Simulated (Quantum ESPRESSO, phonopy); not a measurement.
# KF: gap against volume, fitted and tested on a withheld row

System: KF, 1 K and 1 F in the cell, space group Fm-3m. From the study “KF (Fm-3m): phonons against volume”.

Method: DFT PBE, scalar-relativistic, plane waves, GBRV ultrasoft pseudopotentials (Quantum ESPRESSO 7.5). Settings shared by all rows: cutoff 45 Ry. The q-mesh is coarse, and the expansion can converge slowly with it. The printed pressures lie 0.27 GPa below −dE/dV of the same runs on average, in a series that spans 2.3 GPa: energy and stress disagree, as they do when the basis is incomplete, so the pressures are not converged.

Computed values, one withheld:

```csv
volume (Å³/atom),gap (eV)
19.07,6.177
19.365,6.097
19.66,?
19.955,5.945
20.25,5.872
20.643,5.779
```

What gap should the row at volume = 19.66 Å³/atom hold? Fit a suitable law to the other rows.

**Law.** While the same band edges bound the gap, it moves smoothly with the deformation; a parabola in u = ln(V/19.955) holds the slope and its change. In symbols, E_g = c0 + c1 u + c2 u², with gap in eV.

**Fit.** Least squares on 5 rows gives c0 = 5.9448, c1 = -4.98904 and c2 = 2.84323.

```csv
volume (Å³/atom),u,computed,fit,computed − fit
19.07,-0.045363,6.177,6.1770,0.0000
19.365,-0.030012,6.097,6.0971,-0.0001
19.955,0,5.945,5.9448,0.0002
20.25,0.014675,5.872,5.8722,-0.0002
20.643,0.033897,5.779,5.7790,0.0000
```

The slope at u = 0 is -4.99 eV per unit of ln V, the volume deformation potential of the gap.

**Prediction.** At volume = 19.66 Å³/atom, u = -0.014894, so the law predicts 6.0197 eV. The computed value is 6.019 eV, within one unit of its last digit of the prediction. The row lies between fitted rows, so this is an interpolation. The miss is of the size of the rounding of the printed values.

Measured cost of this study's runs, whether or not they are used above (PBE, KF, cutoff 45 Ry), on shared hosts:

| program | run | atoms | k-mesh | supercell | hardware | runs | wall time |
| --- | --- | --- | --- | --- | --- | --- | --- |
| Quantum ESPRESSO's pw.x | SCF | 2 | 6×6×6 | – | 4 MPI ranks of Intel Xeon Platinum 8175M at 2.50GHz (Skylake/Cascade Lake) | 1 | 3.9 s |
| Quantum ESPRESSO's pw.x | cell relaxation | 2 | 8×8×8 | – | 4 MPI ranks of Intel Xeon Platinum 8175M at 2.50GHz (Skylake/Cascade Lake) | 1 | 23 s |
| Quantum ESPRESSO's pw.x | SCF | 2 | 8×8×8 | – | 4 MPI ranks of Intel Xeon Platinum 8175M at 2.50GHz (Skylake/Cascade Lake) | 6 | 5.8 to 6.7 s each |
| Quantum ESPRESSO's ph.x | phonons by linear response | 2 | 8×8×8 | – | 4 MPI ranks of Intel Xeon Platinum 8175M at 2.50GHz (Skylake/Cascade Lake) | 6 | 46 to 50 s each |
| Quantum ESPRESSO's pw.x | SCF | 16 in the unit cell | 3×3×3 | 2×2×2 | 2 MPI ranks of Intel Xeon Platinum 8175M at 2.50GHz (Skylake/Cascade Lake) | 7 | 2.5 to 2.8 min each |

Each time is that of one step. Some steps read the files of earlier runs, which need not all be listed here.

[Logs are printed without paths, hosts, clocks, repeated set-up lines and the standing remarks that a program may print on its own settings, such as how far it seeks lower states.]

[Hosts, paths, dates, database ids (printed as entryN), source tags and the programs' standing remarks are cut or masked in the printed files.]

[A step with changed settings may run another functional than the one named; its input shows which.]
